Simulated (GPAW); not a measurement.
## Zr on a Y site in YAlSi: the Zr L₃ absorption edge

Aim: near-edge spectra at the defect, next to it and farther off in Zr on a Y site in YAlSi.

Calculated with GPAW 26.7.0; X-ray absorption from dipole matrix elements to empty bands, plane-wave PAW PBE.

Report form: the programs' logs are mostly left out.

## Step 1: Set-up

The cell holds 18 atoms: 1 Zr, 5 Y, 6 Si and 6 Al. Cell: a = 6.967 Å, b = 7.901 Å, c = 7.901 Å, α = 81.3°, β = 64.2°, γ = 64.2°. It derives from YAlSi. Zr on a Y site, neutral, in a 18-site supercell of YAlSi.

## Step 2: Relaxation

Bond lengths around the absorber set the edge shape, so the atoms are relaxed before any spectrum.

File relax.py:

```python
import numpy as np
from ase import Atoms
from ase.parallel import parprint, paropen
from gpaw import GPAW, PW, FermiDirac, Mixer, MixerDif, setup_paths
from ase.optimize import BFGS

atoms = Atoms('ZrY5Si6Al6',
    cell=[[-3.99476, 0, -5.7085],
     [-5.99214, -5.14915, 0],
     [-5.99214, 5.14915, 0]],
    scaled_positions=[[0.7498432, 0.7187022, 0.1134828],
     [0.75, 0.0558, 0.4442],
     [0.75, 0.3891333, 0.7775333],
     [0.25, 0.2775333, 0.8891333],
     [0.25, 0.6108667, 0.2224667],
     [0.25, 0.9442, 0.5558],
     [0.7514061, 0.0161605, 0.814947],
     [0.7533259, 0.3515336, 0.1518322],
     [0.7419424, 0.6878123, 0.4861799],
     [0.2567395, 0.9863167, 0.1830699],
     [0.25, 0.3174667, 0.5158667],
     [0.25, 0.6508, 0.8492],
     [0.0048589, 0.9965384, 0.9976596],
     [0, 0.3333333, 0.3333333],
     [0.0017281, 0.6636657, 0.6699438],
     [0.5027829, 0.1648272, 0.1656569],
     [0.5, 0.5, 0.5],
     [0.500403, 0.8307846, 0.8301491]],
    magmoms=[0.5, 0.0, 0.0, 0.0, 0.0, 0.0, 0.0, 0.0, 0.0, 0.0, 0.0, 0.0, 0.0, 0.0, 0.0, 0.0, 0.0, 0.0],
    pbc=True)
atoms.calc = GPAW(legacy_gpaw=True, mode=PW(400, force_complex_dtype=True), xc='PBE', setups={},
    kpts={'size': (3, 3, 3), 'gamma': True}, occupations=FermiDirac(0.08),
    charge=0, mixer=MixerDif(0.05, 8, 50), maxiter=150,
    convergence={'density': 0.0001, 'eigenstates': 1e-6}, txt='relax.txt')
steps = []
opt = BFGS(atoms, logfile='-')
opt.attach(lambda: steps.append([atoms.get_potential_energy(), float(np.linalg.norm(atoms.get_forces(), axis=1).max())]))
done = opt.run(fmax=0.06, steps=35)
out = dict(done=bool(done), steps=steps, frac=atoms.get_scaled_positions().tolist())
import json
with paropen('out.json', 'w') as f:
    json.dump(out, f)
```

The run is started by

```console
$ OMP_NUM_THREADS=1 mpirun -n 4 gpaw python relax.py
```

It took 13 min on 4 MPI ranks of Arm Neoverse V1, shared host; peak memory 0.69 GiB; 52 min of CPU time.

In 8 steps the energy fell by 100 meV (energies extrapolated to zero smearing) and the largest force to 0.027 eV/Å. Atom 9 (Si; the text counts from 1, the script from 0) is among those that moved most, by 0.08 Å.

## Step 3: The field without a hole

The ground state comes first: it tells whether the system has a gap, which decides how the excited electron is treated.

File scf.py:

```python
import numpy as np
from ase import Atoms
from ase.parallel import parprint, paropen
from gpaw import GPAW, PW, FermiDirac, Mixer, MixerDif, setup_paths
from gpaw.test import gen
setup_paths.insert(0, '.')
gen('Zr', name='nch2p', xcname='PBE', corehole=(2, 1, 0), write_xml=True)
from gpaw.mpi import world
world.barrier()

atoms = Atoms('ZrY5Si6Al6',
    cell=[[-3.99476, 0, -5.7085],
     [-5.99214, -5.14915, 0],
     [-5.99214, 5.14915, 0]],
    scaled_positions=[[0.7507463, 0.7262991, 0.1068773],
     [0.7522612, 0.0557504, 0.4459348],
     [0.749212, 0.386963, 0.7775882],
     [0.2488193, 0.2783835, 0.888876],
     [0.2507531, 0.6112058, 0.2223538],
     [0.2525803, 0.9440906, 0.5546126],
     [0.7508894, 0.0125806, 0.8201661],
     [0.7532801, 0.3578411, 0.1480969],
     [0.7481949, 0.6848644, 0.4754073],
     [0.2607081, 0.9778807, 0.1814712],
     [0.2507729, 0.3166434, 0.5162642],
     [0.240756, 0.6511849, 0.8553044],
     [0.9996482, 0.9988102, 0.002018],
     [0.0011693, 0.332252, 0.3340184],
     [0.9975648, 0.6659989, 0.669105],
     [0.5038279, 0.1646338, 0.1667055],
     [0.5001407, 0.4992913, 0.5012219],
     [0.5019461, 0.8309353, 0.8342688]],
    magmoms=[0.5, 0.0, 0.0, 0.0, 0.0, 0.0, 0.0, 0.0, 0.0, 0.0, 0.0, 0.0, 0.0, 0.0, 0.0, 0.0, 0.0, 0.0],
    pbc=True)
atoms.calc = calc = GPAW(legacy_gpaw=True, mode=PW(400, force_complex_dtype=True), xc='PBE', setups={0: 'nch2p'},
    kpts={'size': (3, 2, 2), 'gamma': True}, occupations=FermiDirac(0.05),
    charge=0, mixer=MixerDif(0.05, 8, 50), maxiter=150,
    convergence={'density': 0.0001, 'eigenstates': 1e-6}, txt='scf.txt')
energy = atoms.get_potential_energy() + calc.get_reference_energy()
ef = calc.get_fermi_level()
out = dict(energy=energy, fermi=ef, forces=atoms.get_forces().tolist(), magmoms=atoms.get_magnetic_moments().tolist())
parprint(f'all-electron energy {energy:.4f} eV, Fermi level {ef:.4f} eV')
ev = np.array([[calc.get_eigenvalues(k, s) for k in range(len(calc.get_ibz_k_points()))] for s in range(calc.get_number_of_spins())])
out['homo'], out['lumo'], out['counts'] = ev[ev < ef].max(), ev[ev > ef].min(), sorted(set((ev < ef).sum((0, 2)).tolist()))
out['filled'] = (ev[:, 0] < ef).sum(1).tolist()
import json
with paropen('out.json', 'w') as f:
    json.dump(out, f)
```

The run is started by

```console
$ OMP_NUM_THREADS=1 mpirun -n 4 gpaw python scf.py
```

The job ended after 91 s (4 MPI ranks; peak memory 0.61 GiB; 6.1 min of CPU time).

The mesh shows no gap, so the system is treated as a metal and the core electron is put at the Fermi level (neutral cell).

## Step 4: Cell without a hole, the energy reference

The photon energy needs a difference of total energies, so the cell and mesh of the coming hole run are first run without a hole.

Changes to scf.py since step 3:

```diff
@@ -35,3 +35,3 @@
 atoms.calc = calc = GPAW(legacy_gpaw=True, mode=PW(400, force_complex_dtype=True), xc='PBE', setups={0: 'nch2p'},
-    kpts={'size': (3, 2, 2), 'gamma': True}, occupations=FermiDirac(0.05),
+    kpts={'size': (3, 2, 2), 'gamma': True}, occupations=FermiDirac(0.1),
     charge=0, mixer=MixerDif(0.05, 8, 50), maxiter=150,
```

Run time: 87 s. Hardware: 4 MPI ranks; peak memory 0.61 GiB.

Reference energy: -645386.440 eV with the cores included.

## Step 5: Spectrum with XCH, Zr atom 1

The holes are 7.0 Å apart. In GPAW the data set carries the hole's charge, so charge=0 means a charged cell and charge=-1 a neutral one. The excited electron is kept in the cell, where it fills the lowest empty states and screens the hole. After the field has converged, empty bands are computed with the density fixed and the dipole matrix elements are summed.

The absorber has 2 Si at 2.87 Å, 2 Si at 2.94 Å, 1 Si at 2.95 Å and 4 Al at 3.12 Å (9-fold; the defect atom itself).

File xas.py:

```python
import numpy as np
from ase import Atoms
from ase.parallel import parprint, paropen
from gpaw import GPAW, PW, FermiDirac, Mixer, MixerDif, setup_paths
from gpaw.test import gen
setup_paths.insert(0, '.')
gen('Zr', name='fch2p', xcname='PBE', corehole=(2, 1, 1), write_xml=True)
from gpaw.mpi import world
world.barrier()

atoms = Atoms('ZrY5Si6Al6',
    cell=[[-3.99476, 0, -5.7085],
     [-5.99214, -5.14915, 0],
     [-5.99214, 5.14915, 0]],
    scaled_positions=[[0.7507463, 0.7262991, 0.1068773],
     [0.7522612, 0.0557504, 0.4459348],
     [0.749212, 0.386963, 0.7775882],
     [0.2488193, 0.2783835, 0.888876],
     [0.2507531, 0.6112058, 0.2223538],
     [0.2525803, 0.9440906, 0.5546126],
     [0.7508894, 0.0125806, 0.8201661],
     [0.7532801, 0.3578411, 0.1480969],
     [0.7481949, 0.6848644, 0.4754073],
     [0.2607081, 0.9778807, 0.1814712],
     [0.2507729, 0.3166434, 0.5162642],
     [0.240756, 0.6511849, 0.8553044],
     [0.9996482, 0.9988102, 0.002018],
     [0.0011693, 0.332252, 0.3340184],
     [0.9975648, 0.6659989, 0.669105],
     [0.5038279, 0.1646338, 0.1667055],
     [0.5001407, 0.4992913, 0.5012219],
     [0.5019461, 0.8309353, 0.8342688]],
    magmoms=[0.5, 0.0, 0.0, 0.0, 0.0, 0.0, 0.0, 0.0, 0.0, 0.0, 0.0, 0.0, 0.0, 0.0, 0.0, 0.0, 0.0, 0.0],
    pbc=True)
atoms.calc = calc = GPAW(legacy_gpaw=True, mode=PW(400, force_complex_dtype=True), xc='PBE', setups={0: 'fch2p'},
    kpts={'size': (3, 2, 2), 'gamma': True}, occupations=FermiDirac(0.1),
    charge=-1, mixer=MixerDif(0.05, 8, 50), maxiter=150,
    convergence={'density': 0.0001, 'eigenstates': 1e-6}, txt='scf.txt')
energy = atoms.get_potential_energy() + calc.get_reference_energy()
ef = calc.get_fermi_level()
out = dict(energy=energy, fermi=ef, forces=atoms.get_forces().tolist(), magmoms=atoms.get_magnetic_moments().tolist())
parprint(f'all-electron energy {energy:.4f} eV, Fermi level {ef:.4f} eV')
ev = np.array([[calc.get_eigenvalues(k, s) for k in range(len(calc.get_ibz_k_points()))] for s in range(calc.get_number_of_spins())])
out['homo'], out['lumo'], out['counts'] = ev[ev < ef].max(), ev[ev > ef].min(), sorted(set((ev < ef).sum((0, 2)).tolist()))
out['filled'] = (ev[:, 0] < ef).sum(1).tolist()

from ase.units import Ha
from gpaw.xas import dipole_matrix_elements
nb = int(calc.get_number_of_electrons() / 2) + 195
top, nb = nb, nb + 8 + nb // 12
nscf = calc.fixed_density(kpts={'size': (4, 3, 3), 'gamma': True}, nbands=nb,
    convergence={'bands': top, 'eigenstates': 5e-3}, maxiter=60, txt='nscf.txt')
cell = atoms.cell.array
ops = [cell.T @ U.T @ np.linalg.inv(cell.T) for U in nscf.wfs.kd.symmetry.op_scc]
E = np.arange(-6, 28, 0.1)
fwhm = np.interp(E, [4, 25], [1.57, 3.5])
Y, X, zero, highest = 0, 0, 1e9, 1e9
for spin in range(nscf.get_number_of_spins()):
    wfs = nscf.wfs
    mine = wfs.bd.get_slice()  # this rank's bands
    A = dipole_matrix_elements(wfs.setups[0])
    eps = np.zeros((wfs.kd.nibzkpts, nb))
    d = np.zeros((3, A.shape[1], wfs.kd.nibzkpts, nb), complex)
    for kpt in wfs.kpt_u:
        if kpt.s == spin and 0 in kpt.P_ani:
            eps[kpt.k, mine] = kpt.eps_n * Ha
            d[:, :, kpt.k, mine] = (kpt.weight * wfs.nspins / 2) ** 0.5 * np.inner(A, kpt.P_ani[0])
    world.sum(eps)
    world.sum(d)
    T = np.einsum('amkn,bmkn->abkn', d, d.conj()).real
    T = sum(np.einsum('ai,ijkn,bj->abkn', R, T, R) for R in ops) / len(ops)
    empty = eps > ef
    zero, highest = min(zero, eps[empty].min()), min(highest, eps[:, top - 1].min())
    lines = [(eps, T, empty)] if spin == 0 else lines + [(eps, T, empty)]
for eps, T, empty in lines:
    f = np.einsum('aakn->akn', T).reshape(3, -1)
    x = eps.ravel() - zero
    w = np.interp(x, E, fwhm) / 2.35482
    g = np.exp(-0.5 * ((E[:, None] - x) / w) ** 2) / (w * (2 * np.pi) ** 0.5)
    Y = Y + (f * empty.ravel()) @ g.T
    X = X + (f * ~empty.ravel()) @ g.T
out.update(E=E.round(2).tolist(), xas=Y.tolist(), xes=X.tolist(), zero=zero, valid=highest - zero, nk=len(eps), nb=nb)
for i in range(0, len(E), 10):
    parprint(f'{E[i]:7.2f}', *(f'{v:10.3e}' for v in Y[:, i]))
import json
with paropen('out.json', 'w') as f:
    json.dump(out, f)
```

The run is started by

```console
$ OMP_NUM_THREADS=1 mpirun -n 4 gpaw python xas.py
```

Wall time 9.3 min (4 MPI ranks); peak memory 1.1 GiB.

The Zr L₃ spectrum, Zr atom 1, excited-electron core hole (neutral cell) (energy from the lowest empty level; intensity scaled to a mean of 1 over the first 20 eV):

| E (eV) | isotropic | ε ∥ x | ε ∥ y | ε ∥ z |
| --- | --- | --- | --- | --- |
| -2.0 | 0.01 | 0.00 | 0.01 | 0.01 |
| -1.5 | 0.05 | 0.04 | 0.06 | 0.05 |
| -1.0 | 0.27 | 0.23 | 0.31 | 0.28 |
| -0.5 | 0.96 | 0.84 | 1.07 | 0.97 |
| 0.0 | 2.08 | 1.91 | 2.26 | 2.08 |
| 0.5 | 3.04 | 2.92 | 3.13 | 3.05 |
| 1.0 | 3.28 | 3.28 | 3.16 | 3.41 |
| 1.5 | 3.00 | 3.08 | 2.71 | 3.20 |
| 2.0 | 2.69 | 2.84 | 2.45 | 2.78 |
| 2.5 | 2.45 | 2.61 | 2.41 | 2.34 |
| 3.0 | 2.19 | 2.25 | 2.31 | 2.02 |
| 3.5 | 1.89 | 1.80 | 2.04 | 1.82 |
| 4.0 | 1.57 | 1.40 | 1.70 | 1.61 |
| 4.5 | 1.29 | 1.18 | 1.38 | 1.33 |
| 5.0 | 1.08 | 1.06 | 1.13 | 1.06 |
| 5.5 | 0.93 | 0.96 | 0.95 | 0.87 |
| 6.0 | 0.82 | 0.84 | 0.83 | 0.78 |
| 6.5 | 0.75 | 0.75 | 0.73 | 0.75 |
| 7.0 | 0.70 | 0.69 | 0.68 | 0.74 |
| 7.5 | 0.66 | 0.63 | 0.63 | 0.70 |
| 8.0 | 0.61 | 0.57 | 0.60 | 0.65 |
| 8.5 | 0.57 | 0.52 | 0.58 | 0.61 |
| 9.0 | 0.54 | 0.50 | 0.56 | 0.57 |
| 9.5 | 0.51 | 0.49 | 0.53 | 0.53 |
| 10.0 | 0.50 | 0.49 | 0.51 | 0.49 |
| 10.5 | 0.50 | 0.52 | 0.50 | 0.48 |
| 11.0 | 0.52 | 0.56 | 0.52 | 0.49 |
| 11.5 | 0.55 | 0.60 | 0.54 | 0.51 |
| 12.0 | 0.57 | 0.62 | 0.55 | 0.53 |
| 12.5 | 0.56 | 0.61 | 0.54 | 0.53 |
| 13.0 | 0.54 | 0.58 | 0.52 | 0.53 |
| 13.5 | 0.53 | 0.55 | 0.49 | 0.53 |
| 14.0 | 0.51 | 0.52 | 0.49 | 0.53 |
| 14.5 | 0.51 | 0.52 | 0.49 | 0.53 |
| 15.0 | 0.52 | 0.52 | 0.50 | 0.53 |
| 15.5 | 0.52 | 0.53 | 0.51 | 0.53 |
| 16.0 | 0.52 | 0.52 | 0.51 | 0.53 |
| 16.5 | 0.51 | 0.51 | 0.50 | 0.52 |
| 17.0 | 0.50 | 0.49 | 0.49 | 0.51 |
| 17.5 | 0.48 | 0.47 | 0.48 | 0.50 |
| 18.0 | 0.47 | 0.45 | 0.47 | 0.49 |
| 18.5 | 0.46 | 0.44 | 0.46 | 0.47 |
| 19.0 | 0.45 | 0.43 | 0.46 | 0.46 |
| 19.5 | 0.45 | 0.43 | 0.46 | 0.45 |
| 20.0 | 0.45 | 0.43 | 0.46 | 0.44 |
| 20.5 | 0.44 | 0.44 | 0.46 | 0.43 |
| 21.0 | 0.45 | 0.45 | 0.46 | 0.43 |
| 21.5 | 0.46 | 0.46 | 0.47 | 0.44 |
| 22.0 | 0.47 | 0.48 | 0.48 | 0.45 |
| 22.5 | 0.48 | 0.49 | 0.49 | 0.47 |
| 23.0 | 0.49 | 0.50 | 0.50 | 0.48 |
| 23.5 | 0.50 | 0.51 | 0.50 | 0.49 |
| 24.0 | 0.51 | 0.51 | 0.51 | 0.50 |
| 24.5 | 0.51 | 0.52 | 0.51 | 0.51 |
| 25.0 | 0.53 | 0.52 | 0.53 | 0.53 |
| 25.5 | 0.54 | 0.54 | 0.54 | 0.55 |
| 26.0 | 0.57 | 0.56 | 0.57 | 0.57 |
| 26.5 | 0.59 | 0.58 | 0.60 | 0.59 |

Main maxima below 26 eV (height): 1.0 eV (3.28) and 12.2 eV (0.57). At an L edge the dipole rule selects empty d (and weakly s) states on the absorber, and the strong line at the onset measures the empty part of its d band.

The energy difference (zero at 2239 eV) isn't read as a photon energy: for so heavy an absorber the terms left out (core spin–orbit splitting, the hole's spin, the functional's error) amount to tens of eV or more.

## Step 6: Reference energy of the cell

The absorbing element, whose data set is made anew, changes for the next run, so it gets a reference energy of its own.

Changes to scf.py since step 4:

```diff
@@ -6,3 +6,3 @@
 setup_paths.insert(0, '.')
-gen('Zr', name='nch2p', xcname='PBE', corehole=(2, 1, 0), write_xml=True)
+gen('Si', name='nch1s', xcname='PBE', corehole=(1, 0, 0), write_xml=True)
 from gpaw.mpi import world
@@ -34,3 +34,3 @@
     pbc=True)
-atoms.calc = calc = GPAW(legacy_gpaw=True, mode=PW(400, force_complex_dtype=True), xc='PBE', setups={0: 'nch2p'},
+atoms.calc = calc = GPAW(legacy_gpaw=True, mode=PW(400, force_complex_dtype=True), xc='PBE', setups={8: 'nch1s'},
     kpts={'size': (3, 2, 2), 'gamma': True}, occupations=FermiDirac(0.1),
```

The run is started by

```console
$ OMP_NUM_THREADS=1 mpirun -n 4 gpaw python scf.py
```

Wall time 85 s (4 MPI ranks); peak memory 0.62 GiB.

Reference energy: -645386.440 eV with the cores included.

## Step 7: Spectrum with XCH, Si atom 9

The holes are 7.0 Å apart. The excited electron is kept in the cell, where it fills the lowest empty states and screens the hole. After the field has converged, empty bands are computed with the density fixed and the dipole matrix elements are summed.

The absorber has 4 Al at 2.64 to 2.72 Å, 1 Zr at 2.87 Å, 3 Y at 2.92 to 3.01 Å and 1 Y at 3.09 Å (9-fold; 2.9 Å from the defect atom).

Changes to xas.py since step 5:

```diff
@@ -6,3 +6,3 @@
 setup_paths.insert(0, '.')
-gen('Zr', name='fch2p', xcname='PBE', corehole=(2, 1, 1), write_xml=True)
+gen('Si', name='fch1s', xcname='PBE', corehole=(1, 0, 1), write_xml=True)
 from gpaw.mpi import world
@@ -34,3 +34,3 @@
     pbc=True)
-atoms.calc = calc = GPAW(legacy_gpaw=True, mode=PW(400, force_complex_dtype=True), xc='PBE', setups={0: 'fch2p'},
+atoms.calc = calc = GPAW(legacy_gpaw=True, mode=PW(400, force_complex_dtype=True), xc='PBE', setups={8: 'fch1s'},
     kpts={'size': (3, 2, 2), 'gamma': True}, occupations=FermiDirac(0.1),
@@ -55,3 +55,3 @@
 E = np.arange(-6, 28, 0.1)
-fwhm = np.interp(E, [4, 25], [1.57, 3.5])
+fwhm = np.interp(E, [4, 25], [0.9, 3.5])
 Y, X, zero, highest = 0, 0, 1e9, 1e9
@@ -60,3 +60,3 @@
     mine = wfs.bd.get_slice()  # this rank's bands
-    A = dipole_matrix_elements(wfs.setups[0])
+    A = dipole_matrix_elements(wfs.setups[8])
     eps = np.zeros((wfs.kd.nibzkpts, nb))
@@ -64,5 +64,5 @@
     for kpt in wfs.kpt_u:
-        if kpt.s == spin and 0 in kpt.P_ani:
+        if kpt.s == spin and 8 in kpt.P_ani:
             eps[kpt.k, mine] = kpt.eps_n * Ha
-            d[:, :, kpt.k, mine] = (kpt.weight * wfs.nspins / 2) ** 0.5 * np.inner(A, kpt.P_ani[0])
+            d[:, :, kpt.k, mine] = (kpt.weight * wfs.nspins / 2) ** 0.5 * np.inner(A, kpt.P_ani[8])
     world.sum(eps)
```

The run is started by

```console
$ OMP_NUM_THREADS=1 mpirun -n 4 gpaw python xas.py
```

Run time: 9.4 min. Hardware: 4 MPI ranks; peak memory 1.1 GiB; 37 min of CPU time.

The Si K spectrum, Si atom 9, excited-electron core hole (neutral cell) (energy from the lowest empty level; intensity scaled to a mean of 1 over the first 20 eV):

| E (eV) | isotropic | ε ∥ x | ε ∥ y | ε ∥ z |
| --- | --- | --- | --- | --- |
| -2.0 | 0.00 | 0.00 | 0.00 | 0.00 |
| -1.0 | 0.00 | 0.01 | 0.00 | 0.00 |
| 0.0 | 0.40 | 0.65 | 0.28 | 0.28 |
| 1.0 | 0.71 | 0.90 | 0.49 | 0.72 |
| 2.0 | 0.82 | 1.00 | 0.70 | 0.75 |
| 3.0 | 1.17 | 1.31 | 1.25 | 0.96 |
| 4.0 | 1.50 | 1.32 | 1.43 | 1.74 |
| 5.0 | 1.74 | 1.65 | 2.14 | 1.43 |
| 6.0 | 1.21 | 1.05 | 1.19 | 1.38 |
| 7.0 | 1.30 | 1.32 | 1.13 | 1.46 |
| 8.0 | 1.29 | 1.30 | 1.31 | 1.25 |
| 9.0 | 1.17 | 1.11 | 1.29 | 1.10 |
| 10.0 | 1.02 | 1.05 | 1.05 | 0.95 |
| 11.0 | 1.00 | 1.11 | 0.94 | 0.94 |
| 12.0 | 0.90 | 1.06 | 0.79 | 0.84 |
| 13.0 | 0.83 | 1.04 | 0.65 | 0.80 |
| 14.0 | 0.79 | 0.96 | 0.63 | 0.78 |
| 15.0 | 0.76 | 0.86 | 0.65 | 0.76 |
| 16.0 | 0.77 | 0.82 | 0.71 | 0.77 |
| 17.0 | 0.77 | 0.80 | 0.73 | 0.77 |
| 18.0 | 0.77 | 0.74 | 0.77 | 0.80 |
| 19.0 | 0.80 | 0.70 | 0.84 | 0.84 |
| 20.0 | 0.82 | 0.72 | 0.87 | 0.87 |
| 21.0 | 0.82 | 0.73 | 0.85 | 0.90 |
| 22.0 | 0.82 | 0.69 | 0.87 | 0.91 |
| 23.0 | 0.82 | 0.67 | 0.91 | 0.87 |
| 24.0 | 0.81 | 0.70 | 0.92 | 0.80 |
| 25.0 | 0.79 | 0.71 | 0.92 | 0.75 |
| 26.0 | 0.79 | 0.71 | 0.91 | 0.73 |

Main maxima below 24 eV (height): 4.9 eV (1.75), 7.3 eV (1.31) and 21.4 eV (0.82). A K edge sees empty p states on the absorber.

The total-energy difference is 1835.65 eV. The tabulated edge of the element is 1839 eV. The functional leaves an error of a few eV in such absolute values.

(Continued in part 2 of 2.)

[Logs are printed without paths, hosts, clocks, repeated set-up lines and the standing remarks that a program may print on its own settings, such as how far it seeks lower states.]

[Hosts, paths, dates, database ids (printed as entryN), source tags and the programs' standing remarks are cut or masked in the printed files.]

[Lists of maxima count a maximum above −3 eV only where it reaches 4 % of the highest in the window and stands out from its surroundings by 2 % of it (1.5 % where it reaches 55 %); shoulders and weaker maxima are passed over, and of the rest the first, up to two pre-edge ones and the few strongest are named.]
